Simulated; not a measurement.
**Si_Hf in HfO2 (P2_1/c), charge +1**

One charge state (+1) of a substitutional impurity in HfO2 (P2_1/c), run in a cell of 96 host atoms with 1 Hf taken out and 1 Si put in.

Calculated with an electronic-structure code; plane-wave PAW DFT, r2SCAN; relaxation and single points of a defect supercell at fixed charge in a uniform background.

## 1. The starting structure

The cell holds 96 atoms: 31 Hf, 64 O and 1 Si. Its edges and angles: a = 10.229 Å, b = 10.363 Å, c = 10.593 Å, α = 90.0°, β = 99.5°, γ = 90.0°. It derives from HfO2 (space group P2_1/c). Nearest the centre at fractional (0.638, 0.521, 0.604): Si88 at 0.00 Å, O93 at 2.04 Å, O22 at 2.05 Å, O68 at 2.14 Å, O84 at 2.14 Å, O91 at 2.16 Å, O53 at 2.24 Å, O90 at 2.25 Å. The cell carries charge +1.

The host's dielectric constants go in as inputs: principal values (4.69, 5.07, 5.10) for the electrons alone, principal values (14.94, 18.84, 20.97) with the ions, from a response run on this crystal (DFPT, PBEsol) at that run's own cell.

The cell's shortest repeat is 10.2 Å.

The run is spin-polarised, with the moment locked to 1 μB.

## 2. Relaxation, r2SCAN

Each atom starts 0.05 Å or so off its site in a random direction. Forces are taken at one point at (¼, ¼, ¼). The cell holds 1 electron fewer than the neutral one, with a uniform background that keeps it neutral on the whole. The electron count is odd, so at least one spin is unpaired; this run locks the moment at 1 μB.

qp1_M1.relax/input.yaml

```yaml
crystal:
  lattice:
    - [5.1147261, 0.0, 0.00439019]
    - [0.0, 5.18131446, 0.0]
    - [-0.87521973, 0.0, 5.22383692]
  atoms:
    - { symbol: Hf, position: [0.27617736, 0.45817268, 0.70826145] }
    - { symbol: Hf, position: [0.72382264, 0.95817268, 0.79173855] }
    - { symbol: Hf, position: [0.72382264, 0.54182732, 0.29173855] }
    - { symbol: Hf, position: [0.27617736, 0.04182732, 0.20826145] }
    - { symbol: O, position: [0.44799702, 0.74237159, 0.97842199] }
    - { symbol: O, position: [0.55200298, 0.24237159, 0.52157801] }
    - { symbol: O, position: [0.55200298, 0.25762841, 0.02157801] }
    - { symbol: O, position: [0.44799702, 0.75762841, 0.47842199] }
    - { symbol: O, position: [0.06994267, 0.3334755, 0.34426316] }
    - { symbol: O, position: [0.93005733, 0.8334755, 0.15573684] }
    - { symbol: O, position: [0.93005733, 0.6665245, 0.65573684] }
    - { symbol: O, position: [0.06994267, 0.1665245, 0.84426316] }
  supercell: [2, 2, 2]
  defects: [{ substitution: { at: 87, symbol: Si } }]
total_charge: 1
basis:
  ecutwfc: 500
  xc_grid: 2
hamiltonian:
  xc: r2scan
  pseudopotentials: { kind: paw, paw: { folder: soft_1 } }
kpoints:
  mp_grid: { grid: [1, 1, 1], shift: [0.25, 0.25, 0.25] }
magnetization:
  spin_polarized: true
  initial_magnetization: 1
  spin_locking: { lock_magnetization: hard }
scf:
  occupations: { method: fixed }
  max_iter: 80
output:
  forces: true
  charged_corrections:
    epsilon: [[5.04, 0.0, 0.14], [0.0, 5.07, 0.0], [0.14, 0.0, 4.75]]
    static_epsilon: [[20.65, 0.0, 1.35], [0.0, 18.84, 0.0], [1.35, 0.0, 15.26]]
relax:
  f_tol: 0.02
  max_steps: 80
  random_displacement: { amplitude: 0.05, seed: 3339 }
checkpoint:
  write: "../qp1_M1.relax.run"
  compress: false
  write_wavefunctions: true
  write_every: 100000
```

Run with:

```sh
> dft run input.yaml --threads 5 --pin off --max-ram 37683MiB --backend cuda --events-out ev --progress --plain --runs-dir out
```

Numbers of over 12 decimals in the logs are rounded to 6 here.

The program printed:

```text
[... repeated set-up lines and file paths are left out, and long positions are rounded to six places ...]
Warning: This run holds its total moment fixed (magnetization.spin_locking.lock_magnetization: hard) and mixes its density by anderson or broyden (scf.mixing.algorithm, typed or taken by auto). [...]
Engine: dft, x86_64-unknown-linux-gnu
Pseudopotentials: kind: paw
Pseudopotential: Hf, paw, valence charge 26, recommended cutoff 500 eV (meta_gga), soft_1/Hf.paw
Pseudopotential: O, paw, valence charge 6, recommended cutoff 500 eV (meta_gga), soft_1/O.paw
Pseudopotential: Si, paw, valence charge 4, recommended cutoff 500 eV (meta_gga), soft_1/Si.paw
Functional definition: r2SCAN
  parameter k0 = 0.174
  parameter k1 = 0.065
  parameter a1 = 4.9479
  exchange = r2scan_x(k0 = k0, k1 = k1, a1 = a1)
  correlation = r2scan_c
device memory: the entry about to start is reckoned to put 11.3 GiB on a device that reports 71.3 GiB free
GPU FFT provider: cuFFT
GPU libraries: cuBLAS 13.8.2, cuFFT 12.4.0, cuSOLVER 12.3.4
Crystal: 96 atoms, lattice volume = 1107.655 Å³
Basis set: ecut = 500 eV, 28081 PW (Γ), exchange–correlation on 150×160×160 points (8 copies of the dense FFT grid, shifted against one another)
Bands: 717, of which v1, the nominal top of the filled ones, is band 597 counted from 1 (596 counted from 0)
Symmetry: 1 space group operations
k-points: 1
Non-local potential: Hf, projectors of the file, l = 0: 3, l = 1: 2, l = 2: 2, l = 3: 3
Non-local potential: O, projectors of the file, l = 0: 2, l = 1: 2, l = 2: 1
Non-local potential: Si, projectors of the file, l = 0: 2, l = 1: 2, l = 2: 1
PAW form: soft (Blöchl's): semilocal exchange-correlation on the pseudo side does not see the compensation charge
PAW frozen core: Hf, regenerated for the run's functional (the file was generated under x = pbe(κ = 0.804, μ = 0.219515), c = pbe(β = 0.066725))
PAW frozen core: O, regenerated for the run's functional (the file was generated under x = pbe(κ = 0.804, μ = 0.219515), c = pbe(β = 0.066725))
PAW frozen core: Si, regenerated for the run's functional (the file was generated under x = pbe(κ = 0.804, μ = 0.219515), c = pbe(β = 0.066725))
PAW one-centre angular grid: Hf, 974 points (default); XC on 224 Gauss nodes
PAW one-centre angular grid: O, 302 points (default); XC on 160 Gauss nodes
PAW one-centre angular grid: Si, 302 points (default); XC on 160 Gauss nodes
Initial density: superposition of atomic densities (chi_scale 0.1, normalization cell, long waves kept (reshape's long-wave potential 0.44 eV rms))
Starting moments: Σ|m| = 1 μB on 96 of 96 sites
Initial wavefunctions: pseudopotential atomic-orbital guess
GPU buffer pool allocated for 480000 grid points (all kernels)
GPU transforms: local potential: pruned to the plane-wave sphere, on 75×75×80; band sums: pruned to the plane-wave sphere, on 75×80×80
Functional: x = r2scan, c = r2scan; τ floored in thin density (d = 2e-4 eV/Å³)
SCF iter   1: F=—  HF=-525000.817460 eV  |F-HF|=—  |Δ(HF+E_count)|=         —  Δρ=5.06e-2 (↑4.78e-2 ↓5.06e-2)  dr2=1.22e2  dr2_τ=1.38e0  dr2_m=2.38e-1  M=1.000 μB ∫|m|=1.102 μB  β_m=1.20  ethr=3.10e-3  ⟨swp⟩=4.0  Hψ=3880  notcnv=0  defer=230
preconditioner: auto → Resta (q_TF=auto, 2.762 Å⁻¹)  ε∞=4.5  [insulator: Δε(μ)=0.221 eV  Ē_g=20.060 eV  n_scr=410 (ndim 8)  ℏωp=37.5 eV  f_vac=0.008  ε∞_Penn≈4.5]
spin=Collinear: Resta preconditioning applied to the charge; magnetization (m = ρ↑ − ρ↓) channel mixes plain (no charge-response kernel on spin).
SCF iter   2: F=—  HF=-524984.936383 eV  |F-HF|=—  |Δ(HF+E_count)|=    1.59e1  Δρ=3.27e-2 (↑3.27e-2 ↓3.26e-2)  dr2=5.12e1  dr2_τ=4.69e-1  dr2_m=9.68e-3  M=1.000 μB ∫|m|=1.179 μB  β_m=1.20  ethr=3.10e-3  ⟨swp⟩=2.0  Hψ=2418  notcnv=0  defer=232  κ⁻¹=1.0e0(r=1)
SCF iter   3: F=—  HF=-524978.381977 eV  |F-HF|=—  |Δ(HF+E_count)|=    6.55e0  Δρ=1.91e-2 (↑1.52e-2 ↓1.91e-2)  dr2=1.20e1  dr2_τ=2.03e-1  dr2_m=3.06e-1  M=1.000 μB ∫|m|=1.562 μB  β_m=1.20  ethr=3.10e-3  ⟨swp⟩=3.0  Hψ=2636  notcnv=0  defer=236  κ⁻¹=9.7e-2(r=2)
SCF iter   4: F=—  HF=-524977.149115 eV  |F-HF|=—  |Δ(HF+E_count)|=    1.23e0  Δρ=9.42e-3 (↑9.42e-3 ↓8.74e-3)  dr2=3.63e0  dr2_τ=4.58e-2  dr2_m=3.98e-2  M=1.000 μB ∫|m|=1.425 μB  β_m=1.20  ethr=1.01e-3  ⟨swp⟩=3.0  Hψ=2505  notcnv=0  defer=235  κ⁻¹=6.8e-2(r=3)
SCF iter   5: F=—  HF=-524977.151320 eV  |F-HF|=—  |Δ(HF+E_count)|=   2.21e-3  Δρ=8.88e-3 (↑4.67e-3 ↓8.88e-3)  dr2=2.05e0  dr2_τ=2.92e-2  dr2_m=1.35e-1  M=1.000 μB ∫|m|=1.444 μB  β_m=1.20  ethr=3.04e-4  ⟨swp⟩=3.0  Hψ=2403  notcnv=0  defer=237  κ⁻¹=1.7e-2(r=4)
SCF iter   6: F=—  HF=-524977.175574 eV  |F-HF|=—  |Δ(HF+E_count)|=   2.43e-2  Δρ=4.55e-3 (↑4.14e-3 ↓4.55e-3)  dr2=7.12e-1  dr2_τ=1.04e-2  dr2_m=2.26e-2  M=1.000 μB ∫|m|=1.326 μB  β_m=1.20  ethr=1.72e-4  ⟨swp⟩=2.0  Hψ=1596  notcnv=0  defer=237  κ⁻¹=6.2e-3(r=5)
SCF iter   7: F=—  HF=-524977.342410 eV  |F-HF|=—  |Δ(HF+E_count)|=   1.67e-1  Δρ=3.24e-3 (↑2.51e-3 ↓3.24e-3)  dr2=3.75e-1  dr2_τ=4.70e-3  dr2_m=9.40e-3  M=1.000 μB ∫|m|=1.316 μB  β_m=1.20  ethr=5.97e-5  ⟨swp⟩=2.5  Hψ=1849  notcnv=0  defer=237  κ⁻¹=1.7e-3(r=6)
SCF iter   8: F=—  HF=-524977.385561 eV  |F-HF|=—  |Δ(HF+E_count)|=   4.32e-2  Δρ=1.57e-3 (↑1.11e-3 ↓1.57e-3)  dr2=6.95e-2  dr2_τ=8.68e-4  dr2_m=4.09e-3  M=1.000 μB ∫|m|=1.296 μB  β_m=1.20  ethr=3.15e-5  ⟨swp⟩=3.0  Hψ=1592  notcnv=0  defer=237  κ⁻¹=4.0e-4(r=7)
SCF iter   9: F=—  HF=-524977.385899 eV  |F-HF|=—  |Δ(HF+E_count)|=   3.39e-4  Δρ=2.15e-3 (↑5.49e-4 ↓2.15e-3)  dr2=1.27e-1  dr2_τ=1.27e-3  dr2_m=1.14e-2  M=1.000 μB ∫|m|=1.311 μB  β_m=1.20  ethr=5.82e-6  ⟨swp⟩=3.0  Hψ=1838  notcnv=0  defer=237  κ⁻¹=1.4e-4(r=8)
SCF iter  10: F=—  HF=-524977.391884 eV  |F-HF|=—  |Δ(HF+E_count)|=   5.98e-3  Δρ=7.87e-4 (↑3.77e-4 ↓7.87e-4)  dr2=1.58e-2  dr2_τ=2.13e-4  dr2_m=1.32e-3  M=1.000 μB ∫|m|=1.297 μB  β_m=1.20  ethr=5.82e-6  ⟨swp⟩=2.5  Hψ=1620  notcnv=0  defer=237  κ⁻¹=1.9e-4(r=8)
SCF iter  11: F=—  HF=-524977.368375 eV  |F-HF|=—  |Δ(HF+E_count)|=   2.35e-2  Δρ=2.44e-4 (↑2.27e-4 ↓2.44e-4)  dr2=1.51e-3  dr2_τ=4.30e-5  dr2_m=4.56e-5  M=1.000 μB ∫|m|=1.294 μB  β_m=1.20  ethr=1.32e-6  ⟨swp⟩=2.0  Hψ=2004  notcnv=0  defer=237  κ⁻¹=1.2e-4(r=8)
SCF iter  12: F=—  HF=-524977.376780 eV  |F-HF|=—  |Δ(HF+E_count)|=   8.40e-3  Δρ=2.30e-4 (↑1.63e-4 ↓2.30e-4)  dr2=1.51e-3  dr2_τ=2.22e-5  dr2_m=7.69e-5  M=1.000 μB ∫|m|=1.293 μB  β_m=1.20  ethr=1.27e-7  ⟨swp⟩=2.0  Hψ=2401  notcnv=0  defer=236  κ⁻¹=3.5e-5(r=8)
[...]
SCF iter   4: F=—  HF=-524982.057928 eV  |F-HF|=—  |Δ(HF+E_count)|=   6.86e-3  Δρ=4.17e-5 (↑3.81e-5 ↓4.17e-5)  dr2=3.59e-5  dr2_τ=7.39e-7  dr2_m=3.29e-7  M=1.000 μB ∫|m|=1.191 μB  β_m=1.20  ethr=7.48e-9  ⟨swp⟩=2.0  Hψ=2147  notcnv=0  defer=228  κ⁻¹=5.3e-3(r=3)
SCF iter   5: F=—  HF=-524982.057931 eV  |F-HF|=—  |Δ(HF+E_count)|=   3.73e-6  Δρ=2.49e-5 (↑1.91e-5 ↓2.49e-5)  dr2=1.12e-5  dr2_τ=3.43e-7  dr2_m=1.06e-6  M=1.000 μB ∫|m|=1.191 μB  β_m=1.20  ethr=3.01e-9  ⟨swp⟩=2.0  Hψ=2151  notcnv=0  defer=228  κ⁻¹=1.7e-3(r=4)
SCF iter   6: F=—  HF=-524982.057934 eV  |F-HF|=—  |Δ(HF+E_count)|=   2.37e-6  Δρ=1.10e-5 (↑1.06e-5 ↓1.10e-5)  dr2=3.36e-6  dr2_τ=4.92e-8  dr2_m=3.67e-8  M=1.000 μB ∫|m|=1.191 μB  β_m=1.20  ethr=9.39e-10  ⟨swp⟩=2.0  Hψ=2337  notcnv=0  defer=228  κ⁻¹=4.2e-4(r=5)
SCF iter   7: F=—  HF=-524982.057934 eV  |F-HF|=—  |Δ(HF+E_count)|=   4.76e-7  Δρ=6.69e-6 (↑6.04e-6 ↓6.69e-6)  dr2=1.16e-6  dr2_τ=1.85e-8  dr2_m=2.93e-8  M=1.000 μB ∫|m|=1.191 μB  β_m=1.20  ethr=2.82e-10  ⟨swp⟩=2.0  Hψ=2119  notcnv=0  defer=228  κ⁻¹=2.3e-4(r=6)
SCF iter   8: F=—  HF=-524982.057934 eV  |F-HF|=—  |Δ(HF+E_count)|=   1.38e-7  Δρ=2.56e-6 (↑2.10e-6 ↓2.56e-6)  dr2=9.92e-8  dr2_τ=2.61e-9  dr2_m=4.50e-9  M=1.000 μB ∫|m|=1.191 μB  β_m=1.20  ethr=8.38e-12  ⟨swp⟩=3.0  Hψ=5037  notcnv=0  κ⁻¹=1.8e-5(r=7)
SCF iter   9: F=-524982.057934 eV  HF=-524982.057934 eV  |F-HF|=3.81e-8  |Δ(HF+E_count)|=   4.82e-8  Δρ=1.58e-6 (↑1.54e-6 ↓1.58e-6)  dr2=4.03e-8  dr2_τ=7.98e-10  dr2_m=3.74e-10  M=1.000 μB ∫|m|=1.191 μB  ethr=8.32e-12  ⟨swp⟩=3.0  Hψ=3828  notcnv=0
SCF 15 converged in 9 iterations: F = -524982.057934 eV  dr2 = 4.03e-8
relax step  15: F+E_penalty+E_count = -524982.05793443 eV  Δ(F+E_penalty+E_count) = -4.223e-4 eV  max|allowed force component| = 1.765e-2 eV/Å  Δτ_max = 0.0036 Å  (9 SCF iters, accepted)
NSCF: frozen V_eff on 1 k-points
the band table was solved once a step of the walk had ended and its energy, with any forces and stress, was formed, with the checks that follow a solve (6054 applications of the Hamiltonian). They found nothing against the state; [...]
iter 1 solved again at ethr=3.38e-12 eV; its pass at ethr=3.10e-3 eV (dr2=4.04e-8 eV) is discarded
SCF iter   1: F=—  HF=-524982.057934 eV  |F-HF|=—  |Δ(HF+E_count)|=         —  Δρ=1.58e-6 (↑1.54e-6 ↓1.58e-6)  dr2=4.03e-8  dr2_τ=7.97e-10  dr2_m=3.76e-10  M=1.000 μB ∫|m|=1.191 μB  β_m=1.20  ethr=3.38e-12  ⟨swp⟩=2.0  Hψ=5173  notcnv=0
SCF iter   2: F=-524982.057934 eV  HF=-524982.057934 eV  |F-HF|=2.20e-8  |Δ(HF+E_count)|=   1.97e-8  Δρ=1.23e-6 (↑1.21e-6 ↓1.23e-6)  dr2=2.69e-8  dr2_τ=4.88e-10  dr2_m=4.33e-11  M=1.000 μB ∫|m|=1.191 μB  ethr=3.38e-12  ⟨swp⟩=3.0  Hψ=2689  notcnv=0
SCF 16 converged in 2 iterations: F = -524982.057934 eV  dr2 = 2.69e-8
NSCF: frozen V_eff on 1 k-points
the band table was solved once a step of the walk had ended and its energy, with any forces and stress, was formed, with the checks that follow a solve (4405 applications of the Hamiltonian). They found nothing against the state; [...]
SCF converged after 2 iterations
Stability not checked: this state was not tested for a lower state beside it, because the mixer in use, unlike msr1, does not test its closes by its own steps (another_mixer; see scf.mixing.algorithm and scf.lower_state_search)
Magnetization: 1.0000 μB (597.0000 up, 596.0000 down)
Absolute magnetization: 1.1938 μB (∫|ρ↑−ρ↓|, with the PAW one-centre terms)
Spin contamination: 0.0078 ħ² per cell (⟨S²⟩ above its minimum at these occupations)
Per-site moments (μB) at R_I (Å): [(-1.0783751421645384e-5, 0.839068), (0.000106206, 0.838381), (-5.519714692815277e-6, 0.840648), [... 93 left out ...]
Free energy (F): -524982.057934 eV
Harris-Foulkes:  -524982.057934 eV  (|F-HF|=2.20e-8)
Internal energy: -524982.057934 eV  (E = F + TS)
E sigma→0 (E₀):  -524982.057934 eV
Fermi energy:    12.245386 (↑ 12.236509, ↓ 12.245386) eV
--- Per-component energies (eV) ---
  E_band       = -2427.982385
  E_kinetic    = 23473.703473
  E_local      = -233347.752045  (includes V_loc(G=0)·N_el)
  E_nonlocal   = 5225.074310
  E_hartree    = 110830.868311
  E_xc         = -12419.015764
  E_vxc        = -15299.293253  (∫ρ·V_xc dr)
  E_paw        = -250491.051742  (= ΣΔE_a)
  E_vpaw       = -4990.142049  (= ΣTr[D̂ρ^β])
  E_aug_tail   = 0.019802  (compensation charges beyond the density's cutoff)
  E_vtau       = 848.669551  (kinetic-family band-sum trace: ∫τ·v_τ [+ j·A + Jᵃ·Aᵃ] dr)
  E_ewald      = -168261.751792
  E_core_change = 7.847513  (= ΣΔE_core)
  E_smearing   = -0.000000  (= −TS)
  E_closure    = 0.000000  (closes the sum)
  E_deformation_potential = 21.901323  (in the stress; not in F)
  Σ components = -524982.057934   (vs F -524982.057934, Δ=0.00e0)
--- Forces (eV/Å), atoms counted from 1 ---
  atom   1  Hf     0.00035912    -0.00934563    -0.00102431
  atom   2  Hf     0.00845916    -0.00017453     0.00264225
  [... 19 atoms left out ...]
  atom  22  O     -0.00459746    -0.00140557    -0.00469191
  [... 30 atoms left out ...]
  atom  53  O      0.00457156    -0.00189206    -0.00321569
  [... 14 atoms left out ...]
  atom  68  O     -0.00114679    -0.00178571    -0.00976992
  [... 15 atoms left out ...]
  atom  84  O      0.00168647    -0.00280784    -0.00258447
  atom  85  Hf     0.00378788     0.01039501     0.00503735
  [... 2 atoms left out ...]
  atom  88  Si    -0.00290918     0.01323009     0.00991979
  [... 1 atom left out ...]
  atom  90  O      0.00220010    -0.00336084    -0.00401347
  atom  91  O     -0.00401575    -0.00567555    -0.00414495
  [... 1 atom left out ...]
  atom  93  O      0.00066294    -0.00046379    -0.00286234
  [... 3 atoms left out ...]
  max |Σ_I F_I| component: 1.63e-3 eV/Å
--- Charged-cell corrections in eV (Makov–Payne, q = +1.000 e, ε = [[20.650, 0.000, 1.350], [0.000, 18.840, 0.000], [1.350, 0.000, 15.260]]) ---
  F (periodic)     = -524982.057934  (uncorrected; the corrections below are reported, never added to it)
  E_corr1          = +0.108513  (monopole, q²α_M/2ε̄L, of the cell on which ε is isotropic)
  F Makov-Payne    = -524981.949421  (F + E_corr1; no measured alignment; for a localised charge, not one spread in a band: unchecked)
  no potential alignment in this run, which stands beside a crystal: run the host's input off dft write-host-input, and read the two finished runs by dft place-levels (neither reads a slab, a wire or a sheet, whose cell leaves a vacuum)
--- Band table (eV) ---
  k-point 0 ↑: bands = ["-49.8350", "-49.7657", "-49.7400", "-49.7280", [... 709 left out ...] "21.5319", "21.5829", "21.6213", "21.7042"]
  k-point 0 ↓: bands = ["-49.8352", "-49.7658", "-49.7401", "-49.7281", [... 709 left out ...] "21.5381", "21.5909", "21.6299", "21.7085"]
--- Relaxed structure (15 steps of the walk, 15 accepted, 0 SCFs on fresh bases) ---
  F+E_penalty+E_count = -524982.05793443 eV   max|allowed force component| = 1.765e-2 eV/Å
  atoms:
    - { symbol: Hf, position: [0.138447, 0.228006, 0.353502] }
    - { symbol: Hf, position: [0.361487, 0.476243, 0.393794] }
    [... 19 atoms left out ...]
    - { symbol: O, position: [0.478914, 0.422411, 0.578765] }
    [... 30 atoms left out ...]
    - { symbol: O, position: [0.728232, 0.361643, 0.481487] }
    [... 14 atoms left out ...]
    - { symbol: O, position: [0.716203, 0.440722, 0.709399] }
    [... 15 atoms left out ...]
    - { symbol: O, position: [0.535959, 0.579493, 0.434774] }
    - { symbol: Hf, position: [0.637129, 0.727402, 0.858986] }
    [... 2 atoms left out ...]
    - { symbol: Si, position: [0.611679, 0.531485, 0.589617] }
    [... 1 atom left out ...]
    - { symbol: O, position: [0.799422, 0.640774, 0.784954] }
    - { symbol: O, position: [0.754278, 0.616523, 0.533703] }
    [... 1 atom left out ...]
    - { symbol: O, position: [0.550916, 0.654161, 0.671260] }
    [... 3 atoms left out ...]
```

It took 62 s on 1 × NVIDIA H100 80GB HBM3 with 5 threads of AMD EPYC 7R13 (Zen 3), shared host; peak memory 4.2 GiB; 2 min of CPU time.

Step by step:

```tsv
step	energy less that of the first step (eV)	largest force component (eV/Å)
1	0.0000	2.1089
2	-2.4634	1.8363
3	-3.7591	1.1398
4	-4.3239	0.7915
5	-4.5229	0.3893
6	-4.5593	0.4604
7	-4.6076	0.2094
8	-4.6404	0.1925
9	-4.6586	0.1731
10	-4.6697	0.1023
11	-4.6742	0.0921
12	-4.6775	0.0506
13	-4.6794	0.0451
14	-4.6802	0.0208
15	-4.6806	0.0176
```

The atoms that moved most (Å, from the sites as typed, ahead of the random displacement, the mean shift of all atoms taken out):

```tsv
atom	dx	dy	dz	length
O68	-0.026	0.644	-0.314	0.717
O90	0.199	0.206	0.250	0.380
O91	-0.261	-0.125	0.237	0.374
Si88	-0.243	0.112	-0.154	0.309
O93	0.166	-0.127	-0.011	0.210
O22	0.142	0.062	0.007	0.155
O53	0.058	-0.096	-0.083	0.140
O66	-0.040	0.130	0.012	0.136
```

The largest force component ends at 0.0176 eV/Å, within the tolerance of 0.02 eV/Å. The energy fell by 4.68 eV, counted from the randomly displaced start.

Neighbours of Si88 at the end:

```tsv
atom	distance (Å)
O93	1.711
O22	1.756
O84	1.766
O68	1.787
O91	1.881
O53	2.506
O90	2.819
Hf2	3.072
```

(Part 1 of 2 ends here.)

[Logs are printed without paths, hosts, clocks, repeated set-up lines and the standing remarks that a program may print on its own settings, such as how far it seeks lower states.]

[Hosts, paths, dates, database ids (printed as entryN), source tags and the programs' standing remarks are cut or masked in the printed files.]

[A defect's name tells the site on which it was built; relaxed atoms can leave that site.]

[For some hosts the program warned that the k-mesh of the response run may be too coarse for force constants and the static dielectric constant; such warnings are not shown here.]
